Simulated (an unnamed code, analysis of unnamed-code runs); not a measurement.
**AlH3 (R-3c): Al_H, q = +1**

How does the lattice of AlH3 (R-3c) respond to Al_H at charge +1, and which states lie at the filling edge? The model is a cell of 64 host atoms with 1 H taken out and 1 Al put in.

Calculated with the unnamed code; plane-wave PAW DFT, r2SCAN; relaxation and single points of a defect supercell at fixed charge in a uniform background.

## Step 1: The structure

The cell holds 64 atoms: 17 Al and 47 H. Cell: a = 9.361 Å, b = 9.361 Å, c = 9.361 Å, α = 56.5°, β = 56.5°, γ = 56.5°. It derives from AlH3 (space group R-3c). Nearest the centre at fractional (0.375, 0.561, 0.689): Al28 at 0.00 Å, Al25 at 1.71 Å, Al58 at 1.71 Å, H13 at 2.41 Å, H29 at 2.41 Å, H23 at 2.41 Å, H31 at 2.41 Å, H32 at 2.42 Å. The cell carries charge +1.

Structure file:

```xyz
64
Lattice="4.4308 2.5581 7.8394 -4.4308 2.5581 7.8394 0.0000 -5.1162 7.8394" Properties=species:S:1:pos:R:3 pbc="T T T"
Al    0.0000    0.0000    5.8795
Al    0.0000    0.0000    0.0000
H    -0.8253    1.1287    4.8996
H     1.3901    0.1504    4.8996
H     0.5648    1.2791    6.8595
H    -1.3901   -0.1504    6.8595
H     0.8253   -1.1287    6.8595
H    -0.5648   -1.2791    4.8996
Al    0.0000   -2.5581    9.7992
Al    0.0000   -2.5581    3.9197
H    -0.8253   -1.4295    8.8193
H     1.3901   -2.4077    8.8193
H     0.5648   -1.2791   10.7792
H    -1.3901   -2.7085   10.7792
H     0.8253   -3.6868   10.7792
H    -0.5648   -3.8372    8.8193
Al   -2.2154    1.2791    9.7992
Al   -2.2154    1.2791    3.9197
H    -3.0407    2.4077    8.8193
H    -0.8253    1.4295    8.8193
H    -1.6506    2.5581   10.7792
H    -3.6055    1.1287   10.7792
H    -1.3901    0.1504   10.7792
H    -2.7802    0.0000    8.8193
Al   -2.2154   -1.2791   13.7189
Al   -2.2154   -1.2791    7.8394
H    -3.0407   -0.1504   12.7390
Al   -0.8253   -1.1287   12.7390
H    -1.6506    0.0000   14.6989
H    -3.6055   -1.4295   14.6989
H    -1.3901   -2.4077   14.6989
H    -2.7802   -2.5581   12.7390
Al    2.2154    1.2791    9.7992
Al    2.2154    1.2791    3.9197
H     1.3901    2.4077    8.8193
H     3.6055    1.4295    8.8193
H     2.7802    2.5581   10.7792
H     0.8253    1.1287   10.7792
H     3.0407    0.1504   10.7792
H     1.6506    0.0000    8.8193
Al    2.2154   -1.2791   13.7189
Al    2.2154   -1.2791    7.8394
H     1.3901   -0.1504   12.7390
H     3.6055   -1.1287   12.7390
H     2.7802    0.0000   14.6989
H     0.8253   -1.4295   14.6989
H     3.0407   -2.4077   14.6989
H     1.6506   -2.5581   12.7390
Al    0.0000    2.5581   13.7189
Al    0.0000    2.5581    7.8394
H    -0.8253    3.6868   12.7390
H     1.3901    2.7085   12.7390
H     0.5648    3.8372   14.6989
H    -1.3901    2.4077   14.6989
H     0.8253    1.4295   14.6989
H    -0.5648    1.2791   12.7390
Al    0.0000    0.0000   17.6386
Al    0.0000    0.0000   11.7591
H    -0.8253    1.1287   16.6587
H     1.3901    0.1504   16.6587
H     0.5648    1.2791   18.6186
H    -1.3901   -0.1504   18.6186
H     0.8253   -1.1287   18.6186
H    -0.5648   -1.2791   16.6587
```

The host's dielectric constants go in as inputs: (5.03, 5.03, 5.22) for the electrons alone, (11.55, 11.55, 14.49) with the ions, computed on the host (DFPT, PBEsol, on the LDA cell), and a cell off the functional's own equilibrium shifts the ionic part.

The cell's shortest repeat is 8.9 Å.

Spin is on, and the cell's moment is fixed at 1 μB.

## Step 2: Relaxing the atoms, r2SCAN

Each atom starts 0.05 Å or so off its site in a random direction: a symmetric start keeps its symmetry, and would miss off-centre moves and Jahn–Teller distortions. Forces are taken at the zone centre alone. The cell holds 1 electron fewer than the neutral one, with a uniform background that keeps it neutral on the whole. The electron count is odd, so at least one spin is unpaired; this run locks the moment at 1 μB.

File qp1_M1.relax_smeared/input.yaml:

```yaml
crystal:
  lattice:
    - [2.21539426, 1.27905849, 3.91969988]
    - [-2.21539426, 1.27905849, 3.91969988]
    - [0.0, -2.55811693, 3.9196999]
  atoms:
    - { symbol: Al, position: [0.5, 0.5, 0.5] }
    - { symbol: Al, position: [0.0, 0.0, 0.0] }
    - { symbol: H, position: [0.3774695, 0.75, 0.1225305] }
    - { symbol: H, position: [0.75, 0.1225305, 0.3774695] }
    - { symbol: H, position: [0.8774695, 0.6225305, 0.25] }
    - { symbol: H, position: [0.25, 0.8774695, 0.6225305] }
    - { symbol: H, position: [0.6225305, 0.25, 0.8774695] }
    - { symbol: H, position: [0.1225305, 0.3774695, 0.75] }
  supercell: [2, 2, 2]
  defects: [{ substitution: { at: 27, symbol: Al } }]
total_charge: 1
basis:
  ecutwfc: 500
  xc_grid: 2
hamiltonian:
  xc: r2scan
  pseudopotentials: { kind: paw, paw: { folder: soft_1 } }
kpoints:
  mp_grid: { grid: [1, 1, 1] }
magnetization:
  spin_polarized: true
  initial_magnetization: 1
  spin_locking: { lock_magnetization: hard }
scf:
  occupations: { method: fermi_dirac, width: 0.01 }
  max_iter: 80
output:
  forces: true
  charged_corrections:
    epsilon: [5.03, 5.03, 5.22]
    static_epsilon: [11.55, 11.55, 14.49]
relax:
  f_tol: 0.01
  max_steps: 80
  random_displacement: { amplitude: 0.05, seed: 1645 }
checkpoint:
  write: "../qp1_M1.relax_smeared.run"
  compress: false
  write_wavefunctions: true
  write_every: 100000
```

Run with:

```bash
$ dft run input.yaml --threads 4 --pin off --max-ram 7536MiB --backend cpu --events-out ev --progress --plain --runs-dir out
```

Numbers of over 12 decimals in the logs are rounded to 6 here.

The program printed:

```text
[... repeated set-up lines and file paths are left out, and long positions are rounded to six places ...]
Warning: This run holds its total moment fixed (magnetization.spin_locking.lock_magnetization: hard) and mixes its density by anderson or broyden (scf.mixing.algorithm, typed or taken by auto). [...]
Engine: dft, aarch64-unknown-linux-gnu
Pseudopotentials: kind: paw
Pseudopotential: Al, paw, valence charge 3, recommended cutoff 500 eV (meta_gga), soft_1/Al.paw
Pseudopotential: H, paw, valence charge 1, recommended cutoff 500 eV (meta_gga), soft_1/H.paw
Functional definition: r2SCAN
  parameter k0 = 0.174
  parameter k1 = 0.065
  parameter a1 = 4.9479
  exchange = r2scan_x(k0 = k0, k1 = k1, a1 = a1)
  correlation = r2scan_c
Crystal: 64 atoms, lattice volume = 533.133 Å³
Basis set: ecut = 500 eV, 13517 PW (Γ), exchange–correlation on 144×144×144 points (8 copies of the dense FFT grid, shifted against one another)
Bands: 113, of which v1, the nominal top of the filled ones, is band 49 counted from 1 (48 counted from 0)
Symmetry: 1 space group operations
k-points: 1
Non-local potential: Al, projectors of the file, l = 0: 2, l = 1: 2, l = 2: 1
Non-local potential: H, projectors of the file, l = 0: 2, l = 1: 1
PAW form: soft (Blöchl's): semilocal exchange-correlation on the pseudo side does not see the compensation charge
PAW frozen core: Al, regenerated for the run's functional (the file was generated under x = pbe(κ = 0.804, μ = 0.219515), c = pbe(β = 0.066725))
PAW one-centre angular grid: Al, 302 points (default); XC on 160 Gauss nodes
PAW one-centre angular grid: H, 302 points (default); XC on 160 Gauss nodes
Initial density: superposition of atomic densities (chi_scale 0.1, normalization cell, long waves kept (reshape's long-wave potential 0.06 eV rms))
Starting moments: Σ|m| = 1 μB on 64 of 64 sites
Initial wavefunctions: pseudopotential atomic-orbital guess
Functional: x = r2scan, c = r2scan; τ floored in thin density (d = 2e-4 eV/Å³)
SCF iter   1: F=—  HF=-9930.848522 eV  |F-HF|=—  |Δ(HF+E_count)|=         —  Δρ=4.61e-2 (↑4.56e-2 ↓4.61e-2)  dr2=3.36e1  dr2_τ=8.80e-2  dr2_m=5.93e-2  M=1.000 μB ∫|m|=1.021 μB  β_m=1.20  ethr=3.10e-3  ⟨swp⟩=6.0  Hψ=1136  notcnv=0  defer=82
preconditioner: auto → Resta (q_TF=auto, 2.054 Å⁻¹)  ε∞=2.6  [insulator: Δε(μ)=1.310 eV  Ē_g=12.432 eV  σ=0.010 eV  W_gap=1.00  n_scr=70 (ndim 8)  ℏωp=15.8 eV  f_vac=0.000  D(μ)=0.00/eV (n_scr^D=0)  ε∞_Penn≈2.6]
spin=Collinear: Resta preconditioning applied to the charge; magnetization (m = ρ↑ − ρ↓) channel mixes plain (no charge-response kernel on spin).
SCF iter   2: F=—  HF=-9928.633056 eV  |F-HF|=—  |Δ(HF+E_count)|=    2.22e0  Δρ=3.27e-2 (↑3.27e-2 ↓3.27e-2)  dr2=1.75e1  dr2_τ=8.73e-2  dr2_m=4.99e-3  M=1.000 μB ∫|m|=1.183 μB  β_m=1.20  ethr=3.10e-3  ⟨swp⟩=3.0  Hψ=368  notcnv=0  defer=118  κ⁻¹=1.0e0(r=1)
SCF iter   3: F=—  HF=-9926.586932 eV  |F-HF|=—  |Δ(HF+E_count)|=    2.05e0  Δρ=4.64e-3 (↑4.11e-3 ↓4.64e-3)  dr2=1.66e-1  dr2_τ=4.43e-3  dr2_m=2.07e-2  M=1.000 μB ∫|m|=1.401 μB  β_m=1.20  ethr=3.10e-3  ⟨swp⟩=2.5  Hψ=291  notcnv=0  defer=119  κ⁻¹=4.4e-3(r=2)
SCF iter   4: F=—  HF=-9926.760452 eV  |F-HF|=—  |Δ(HF+E_count)|=   1.74e-1  Δρ=2.74e-3 (↑2.72e-3 ↓2.74e-3)  dr2=8.14e-2  dr2_τ=2.08e-3  dr2_m=5.59e-4  M=1.000 μB ∫|m|=1.267 μB  β_m=1.20  ethr=1.72e-4  ⟨swp⟩=3.0  Hψ=220  notcnv=0  defer=119  κ⁻¹=1.6e-3(r=3)
SCF iter   5: F=—  HF=-9926.814804 eV  |F-HF|=—  |Δ(HF+E_count)|=   5.44e-2  Δρ=1.31e-3 (↑1.31e-3 ↓1.29e-3)  dr2=1.57e-2  dr2_τ=4.56e-4  dr2_m=3.03e-4  M=1.000 μB ∫|m|=1.221 μB  β_m=1.20  ethr=8.40e-5  ⟨swp⟩=2.5  Hψ=291  notcnv=0  defer=119  κ⁻¹=3.5e-4(r=4)
SCF iter   6: F=—  HF=-9926.828472 eV  |F-HF|=—  |Δ(HF+E_count)|=   1.37e-2  Δρ=3.20e-4 (↑3.02e-4 ↓3.20e-4)  dr2=1.61e-3  dr2_τ=2.22e-5  dr2_m=2.95e-5  M=1.000 μB ∫|m|=1.233 μB  β_m=1.20  ethr=1.61e-5  ⟨swp⟩=2.0  Hψ=214  notcnv=0  defer=119  κ⁻¹=5.6e-5(r=5)
SCF iter   7: F=—  HF=-9926.829595 eV  |F-HF|=—  |Δ(HF+E_count)|=   1.12e-3  Δρ=1.08e-4 (↑1.08e-4 ↓1.08e-4)  dr2=2.99e-4  dr2_τ=1.59e-6  dr2_m=4.11e-6  M=1.000 μB ∫|m|=1.235 μB  β_m=1.20  ethr=1.66e-6  ⟨swp⟩=2.0  Hψ=275  notcnv=0  defer=119  κ⁻¹=1.3e-5(r=6)
SCF iter   8: F=—  HF=-9926.829709 eV  |F-HF|=—  |Δ(HF+E_count)|=   1.14e-4  Δρ=5.67e-5 (↑5.60e-5 ↓5.67e-5)  dr2=4.75e-5  dr2_τ=5.34e-7  dr2_m=1.50e-6  M=1.000 μB ∫|m|=1.234 μB  β_m=1.20  ethr=3.08e-7  ⟨swp⟩=2.0  Hψ=202  notcnv=0  defer=119  κ⁻¹=1.4e-6(r=7)
SCF iter   9: F=—  HF=-9926.829746 eV  |F-HF|=—  |Δ(HF+E_count)|=   3.68e-5  Δρ=2.97e-5 (↑2.97e-5 ↓2.94e-5)  dr2=1.20e-5  dr2_τ=1.65e-7  dr2_m=1.84e-7  M=1.000 μB ∫|m|=1.234 μB  β_m=1.20  ethr=4.90e-8  ⟨swp⟩=2.0  Hψ=204  notcnv=0  defer=119  κ⁻¹=2.7e-7(r=8)
SCF iter  10: F=—  HF=-9926.829755 eV  |F-HF|=—  |Δ(HF+E_count)|=   8.99e-6  Δρ=1.19e-5 (↑1.16e-5 ↓1.19e-5)  dr2=1.71e-6  dr2_τ=2.83e-8  dr2_m=6.07e-8  M=1.000 μB ∫|m|=1.234 μB  β_m=1.20  ethr=2.58e-9  ⟨swp⟩=2.0  Hψ=535  notcnv=0  κ⁻¹=7.9e-8(r=8)
SCF iter  11: F=—  HF=-9926.829756 eV  |F-HF|=—  |Δ(HF+E_count)|=   1.37e-6  Δρ=4.43e-6 (↑4.43e-6 ↓3.98e-6)  dr2=2.66e-7  dr2_τ=3.20e-9  dr2_m=9.88e-9  M=1.000 μB ∫|m|=1.234 μB  β_m=1.20  ethr=1.76e-9  ⟨swp⟩=3.5  Hψ=429  notcnv=0  κ⁻¹=4.1e-6(r=8)
SCF iter  12: F=-9926.829756 eV  HF=-9926.829756 eV  |F-HF|=2.81e-8  |Δ(HF+E_count)|=   2.06e-7  Δρ=1.66e-6 (↑1.60e-6 ↓1.66e-6)  dr2=4.54e-8  dr2_τ=4.35e-10  dr2_m=1.77e-9  M=1.000 μB ∫|m|=1.234 μB  ethr=2.74e-10  ⟨swp⟩=3.0  Hψ=428  notcnv=0
SCF 1 converged in 12 iterations: F = -9926.829756 eV  dr2 = 4.54e-8
  greatest PAW one-centre occupation: 0.762 electrons in one spin orbital (limit 2), on the Al atom at site 27 (counted from 0), in its partial waves of l = 0
relax step   1: F+E_penalty+E_count = -9926.82975630 eV  Δ(F+E_penalty+E_count) = +0.000e0 eV  max|allowed force component| = 1.752e1 eV/Å  Δτ_max = 0.0000 Å  (12 SCF iters, dr2 threshold 2.50e-6 eV, accepted)
[... the SCF cycles and remarks between the steps are left out from here to the last step ...]
relax step   2: F+E_penalty+E_count = -9934.27077375 eV  Δ(F+E_penalty+E_count) = -7.441e0 eV  max|allowed force component| = 7.535e0 eV/Å  Δτ_max = 0.1958 Å  (7 SCF iters, dr2 threshold 1.00e-4 eV, accepted)
relax step   3: F+E_penalty+E_count = -9937.55390215 eV  Δ(F+E_penalty+E_count) = -3.283e0 eV  max|allowed force component| = 3.760e0 eV/Å  Δτ_max = 0.1948 Å  (8 SCF iters, dr2 threshold 1.00e-4 eV, accepted)
relax step   4: F+E_penalty+E_count = -9938.81455427 eV  Δ(F+E_penalty+E_count) = -1.261e0 eV  max|allowed force component| = 2.712e0 eV/Å  Δτ_max = 0.1948 Å  (7 SCF iters, dr2 threshold 1.00e-4 eV, accepted)
[...]
SCF iter   2: F=—  HF=-9941.188437 eV  |F-HF|=—  |Δ(HF+E_count)|=   7.97e-5  Δρ=1.54e-4 (↑1.53e-4 ↓1.54e-4)  dr2=3.60e-4  dr2_τ=1.16e-6  dr2_m=3.68e-8  M=1.000 μB ∫|m|=1.239 μB  β_m=1.20  ethr=7.54e-7  ⟨swp⟩=1.0  Hψ=260  notcnv=0  defer=116  κ⁻¹=1.0e0(r=1)
SCF iter   3: F=—  HF=-9941.188404 eV  |F-HF|=—  |Δ(HF+E_count)|=   3.28e-5  Δρ=2.90e-5 (↑2.90e-5 ↓2.80e-5)  dr2=1.54e-5  dr2_τ=4.25e-8  dr2_m=4.04e-8  M=1.000 μB ∫|m|=1.239 μB  β_m=1.20  ethr=3.71e-7  ⟨swp⟩=2.5  Hψ=206  notcnv=0  defer=116  κ⁻¹=2.2e-2(r=2)
SCF iter   4: F=—  HF=-9941.188505 eV  |F-HF|=—  |Δ(HF+E_count)|=   1.01e-4  Δρ=1.06e-5 (↑1.06e-5 ↓1.05e-5)  dr2=3.46e-6  dr2_τ=3.08e-9  dr2_m=3.30e-9  M=1.000 μB ∫|m|=1.239 μB  β_m=1.20  ethr=1.59e-8  ⟨swp⟩=1.0  Hψ=110  notcnv=0  defer=116  κ⁻¹=5.2e-3(r=3)
SCF iter   5: F=—  HF=-9941.188505 eV  |F-HF|=—  |Δ(HF+E_count)|=   1.75e-7  Δρ=3.79e-6 (↑3.79e-6 ↓3.40e-6)  dr2=2.25e-7  dr2_τ=1.63e-9  dr2_m=2.90e-9  M=1.000 μB ∫|m|=1.239 μB  β_m=1.20  ethr=3.57e-9  ⟨swp⟩=2.0  Hψ=167  notcnv=0  defer=116  κ⁻¹=2.2e-4(r=4)
SCF iter   6: F=—  HF=-9941.188505 eV  |F-HF|=—  |Δ(HF+E_count)|=   7.21e-8  Δρ=1.97e-6 (↑1.80e-6 ↓1.97e-6)  dr2=6.89e-8  dr2_τ=4.04e-10  dr2_m=7.73e-10  M=1.000 μB ∫|m|=1.239 μB  β_m=1.20  ethr=1.03e-10  ⟨swp⟩=3.5  Hψ=461  notcnv=0  κ⁻¹=1.0e-4(r=5)
SCF iter   7: F=—  HF=-9941.188505 eV  |F-HF|=—  |Δ(HF+E_count)|=   4.31e-8  Δρ=6.31e-7 (↑6.31e-7 ↓5.80e-7)  dr2=5.62e-9  dr2_τ=4.72e-11  dr2_m=3.05e-10  M=1.000 μB ∫|m|=1.239 μB  β_m=1.20  ethr=7.10e-11  ⟨swp⟩=3.0  Hψ=428  notcnv=0  κ⁻¹=1.5e-5(r=6)
SCF iter   8: F=-9941.188505 eV  HF=-9941.188505 eV  |F-HF|=1.11e-9  |Δ(HF+E_count)|=   7.21e-9  Δρ=3.51e-7 (↑3.32e-7 ↓3.51e-7)  dr2=1.68e-9  dr2_τ=1.32e-11  dr2_m=1.07e-11  M=1.000 μB ∫|m|=1.239 μB  ethr=5.80e-12  ⟨swp⟩=2.0  Hψ=331  notcnv=0
SCF 14 converged in 8 iterations: F = -9941.188505 eV  dr2 = 1.68e-9
relax step  14: F+E_penalty+E_count = -9941.18850483 eV  Δ(F+E_penalty+E_count) = -4.605e-4 eV  max|allowed force component| = 6.567e-3 eV/Å  Δτ_max = 0.0073 Å  (8 SCF iters, accepted)
NSCF: frozen V_eff on 1 k-points
the band table was solved once a step of the walk had ended and its energy, with any forces and stress, was formed, with the checks that follow a solve (1381 applications of the Hamiltonian). They found nothing against the state; [...]
iter 1 solved again at ethr=1.72e-12 eV; its pass at ethr=3.10e-3 eV (dr2=1.67e-9 eV) is discarded
SCF iter   1: F=—  HF=-9941.188505 eV  |F-HF|=—  |Δ(HF+E_count)|=         —  Δρ=3.51e-7 (↑3.31e-7 ↓3.51e-7)  dr2=1.68e-9  dr2_τ=1.32e-11  dr2_m=1.09e-11  M=1.000 μB ∫|m|=1.239 μB  β_m=1.20  ethr=1.72e-12  ⟨swp⟩=1.0  Hψ=628  notcnv=0
SCF iter   2: F=-9941.188505 eV  HF=-9941.188505 eV  |F-HF|=7.28e-10  |Δ(HF+E_count)|=  6.02e-10  Δρ=2.50e-7 (↑2.49e-7 ↓2.50e-7)  dr2=8.68e-10  dr2_τ=6.60e-12  dr2_m=6.15e-13  M=1.000 μB ∫|m|=1.239 μB  ethr=1.72e-12  ⟨swp⟩=2.0  Hψ=331  notcnv=0
SCF 15 converged in 2 iterations: F = -9941.188505 eV  dr2 = 8.68e-10
NSCF: frozen V_eff on 1 k-points
the band table was solved once a step of the walk had ended and its energy, with any forces and stress, was formed, with the checks that follow a solve (894 applications of the Hamiltonian). They found nothing against the state; [...]
SCF converged after 2 iterations
Stability not checked: this state was not tested for a lower state beside it, because the mixer in use, unlike msr1, does not test its closes by its own steps (another_mixer; see scf.mixing.algorithm and scf.lower_state_search)
Magnetization: 1.0000 μB (49.0000 up, 48.0000 down)
Absolute magnetization: 1.2399 μB (∫|ρ↑−ρ↓|, with the PAW one-centre terms)
Spin contamination: 0.0024 ħ² per cell (⟨S²⟩ above its minimum at these occupations)
Per-site moments (μB) at R_I (Å): [(0.013248, 0.693276), (0.010713, 0.701898), (0.00118687, 0.726453), [... 61 left out ...]
Free energy (F): -9941.188505 eV
Harris-Foulkes:  -9941.188505 eV  (|F-HF|=7.28e-10)
Internal energy: -9941.188505 eV  (E = F + TS)
E sigma→0 (E₀):  -9941.188505 eV
Fermi energy:    4.081018 (↑ 4.498573, ↓ 3.266678) eV
--- Per-component energies (eV) ---
  E_band       = -195.856972
  E_kinetic    = 1066.489590
  E_local      = -642.489073  (includes V_loc(G=0)·N_el)
  E_nonlocal   = 177.605919
  E_hartree    = 191.431418
  E_xc         = -1028.286100
  E_vxc        = -1131.717520  (∫ρ·V_xc dr)
  E_paw        = -8101.910513  (= ΣΔE_a)
  E_vpaw       = -94.887314  (= ΣTr[D̂ρ^β])
  E_aug_tail   = -0.004146  (compensation charges beyond the density's cutoff)
  E_vtau       = 46.282748  (kinetic-family band-sum trace: ∫τ·v_τ [+ j·A + Jᵃ·Aᵃ] dr)
  E_ewald      = -1603.003761
  E_core_change = -1.021837  (= ΣΔE_core)
  E_smearing   = -0.000000  (= −TS)
  E_closure    = 0.000000  (closes the sum)
  E_deformation_potential = 10.669919  (in the stress; not in F)
  Σ components = -9941.188505   (vs F -9941.188505, Δ=0.00e0)
--- Forces (eV/Å), atoms counted from 1 ---
  atom   1  Al     0.00002469     0.00289197    -0.00045937
  atom   2  Al     0.00046031    -0.00066909    -0.00026508
  [... 10 atoms left out ...]
  atom  13  H      0.00234278     0.00244352    -0.00003318
  [... 9 atoms left out ...]
  atom  23  H      0.00012363    -0.00042954    -0.00042596
  [... 1 atom left out ...]
  atom  25  Al     0.00329914    -0.00396378    -0.00105398
  [... 1 atom left out ...]
  atom  27  H     -0.00057950    -0.00014009    -0.00010635
  atom  28  Al    -0.00007105     0.00273186     0.00134477
  atom  29  H     -0.00048520    -0.00001618     0.00031208
  [... 1 atom left out ...]
  atom  31  H      0.00021035     0.00010706     0.00078759
  atom  32  H      0.00170404    -0.00013010    -0.00140268
  [... 10 atoms left out ...]
  atom  43  H      0.00005984    -0.00141657     0.00103641
  [... 14 atoms left out ...]
  atom  58  Al    -0.00090437    -0.00656207    -0.00012349
  [... 6 atoms left out ...]
  max |Σ_I F_I| component: 2.83e-4 eV/Å
--- Charged-cell corrections in eV (Makov–Payne, q = +1.000 e, ε = [11.550, 11.550, 14.490]) ---
  F (periodic)     = -9941.188505  (uncorrected; the corrections below are reported, never added to it)
  E_corr1          = +0.205846  (monopole, q²α_M/2ε̄L, of the cell on which ε is isotropic)
  F Makov-Payne    = -9940.982659  (F + E_corr1; no measured alignment; for a localised charge, not one spread in a band: unchecked)
  no potential alignment in this run, which stands beside a crystal: run the host's input off dft write-host-input, and read the two finished runs by dft place-levels (neither reads a slab, a wire or a sheet, whose cell leaves a vacuum)
--- Band table (eV) ---
  k-point 0 ↑: bands = ["-8.0718", "-6.4817", "-5.7544", "-5.6375", [... 105 left out ...] "13.3970", "13.4172", "13.5429", "13.6383"]
  k-point 0 ↓: bands = ["-7.9820", "-6.3975", "-5.6754", "-5.5386", [... 105 left out ...] "13.4346", "13.4670", "13.5974", "13.6706"]
--- Relaxed structure (14 steps of the walk, 14 accepted, 0 SCFs on fresh bases) ---
  F+E_penalty+E_count = -9941.18850483 eV   max|allowed force component| = 6.567e-3 eV/Å
  atoms:
    - { symbol: Al, position: [0.254679, 0.246652, 0.260396] }
    - { symbol: Al, position: [0.001078, -0.004542, -0.001855] }
    [... 10 atoms left out ...]
    - { symbol: H, position: [0.432073, 0.311708, 0.634301] }
    [... 9 atoms left out ...]
    - { symbol: H, position: [0.305978, 0.630741, 0.443485] }
    [... 1 atom left out ...]
    - { symbol: Al, position: [0.258303, 0.739813, 0.748206] }
    [... 1 atom left out ...]
    - { symbol: H, position: [0.194177, 0.869909, 0.558672] }
    - { symbol: Al, position: [0.344160, 0.377255, 0.826358] }
    - { symbol: H, position: [0.451093, 0.798645, 0.617643] }
    [... 1 atom left out ...]
    - { symbol: H, position: [0.306041, 0.626324, 0.946935] }
    - { symbol: H, position: [0.055535, 0.687536, 0.881963] }
    [... 10 atoms left out ...]
    - { symbol: H, position: [0.690678, 0.382558, 0.555230] }
    [... 14 atoms left out ...]
    - { symbol: Al, position: [0.505782, 0.523209, 0.481220] }
    [... 6 atoms left out ...]
```

The job ended after 2.5 min (4 threads of Arm Neoverse V1, shared host; peak memory 1.1 GiB; 9.7 min of CPU time).

Step by step:

| step | energy less that of the first step (eV) | largest force component (eV/Å) |
| --- | --- | --- |
| 1 | 0.0000 | 17.5166 |
| 2 | -7.4410 | 7.5345 |
| 3 | -10.7241 | 3.7597 |
| 4 | -11.9848 | 2.7118 |
| 5 | -12.8225 | 2.0114 |
| 6 | -13.4034 | 1.5774 |
| 7 | -13.8644 | 0.5332 |
| 8 | -14.1345 | 0.3878 |
| 9 | -14.3024 | 0.2017 |
| 10 | -14.3343 | 0.2333 |
| 11 | -14.3502 | 0.1077 |
| 12 | -14.3553 | 0.0900 |
| 13 | -14.3583 | 0.0256 |
| 14 | -14.3587 | 0.0066 |

The atoms that moved most (Å, from the sites as typed, ahead of the random displacement, the mean shift of all atoms taken out):

| atom | dx | dy | dz | length |
| --- | --- | --- | --- | --- |
| Al28 | 0.683 | -1.253 | -0.603 | 1.549 |
| Al9 | 0.029 | 0.035 | -0.288 | 0.291 |
| Al18 | -0.213 | -0.088 | -0.018 | 0.231 |
| H15 | -0.107 | 0.114 | 0.137 | 0.208 |
| Al58 | -0.073 | 0.171 | 0.083 | 0.204 |
| H56 | -0.169 | 0.084 | 0.068 | 0.200 |
| H12 | 0.108 | -0.094 | -0.064 | 0.157 |
| H63 | -0.139 | -0.066 | -0.033 | 0.157 |

The largest force component ends at 0.0066 eV/Å, within the tolerance of 0.01 eV/Å. The energy fell by 14.36 eV, counted from the randomly displaced start.

Neighbours of Al28 at the end:

| atom | distance (Å) |
| --- | --- |
| H3 | 1.761 |
| H48 | 1.772 |
| H14 | 1.792 |
| H13 | 1.820 |
| H15 | 1.910 |
| Al58 | 2.570 |
| Al9 | 2.634 |
| H32 | 2.731 |
| Al25 | 2.756 |
| Al18 | 2.786 |

(Continued in part 2 of 2.)

[Logs are printed without paths, hosts, clocks, repeated set-up lines and the standing remarks that a program may print on its own settings, such as how far it seeks lower states.]

[Hosts, paths, dates, database ids (printed as entryN), source tags and the programs' standing remarks are cut or masked in the printed files.]

[A defect's name tells the site on which it was built; relaxed atoms can leave that site.]

[For some hosts the program warned that the k-mesh of the response run may be too coarse for force constants and the static dielectric constant; such warnings are not shown here.]
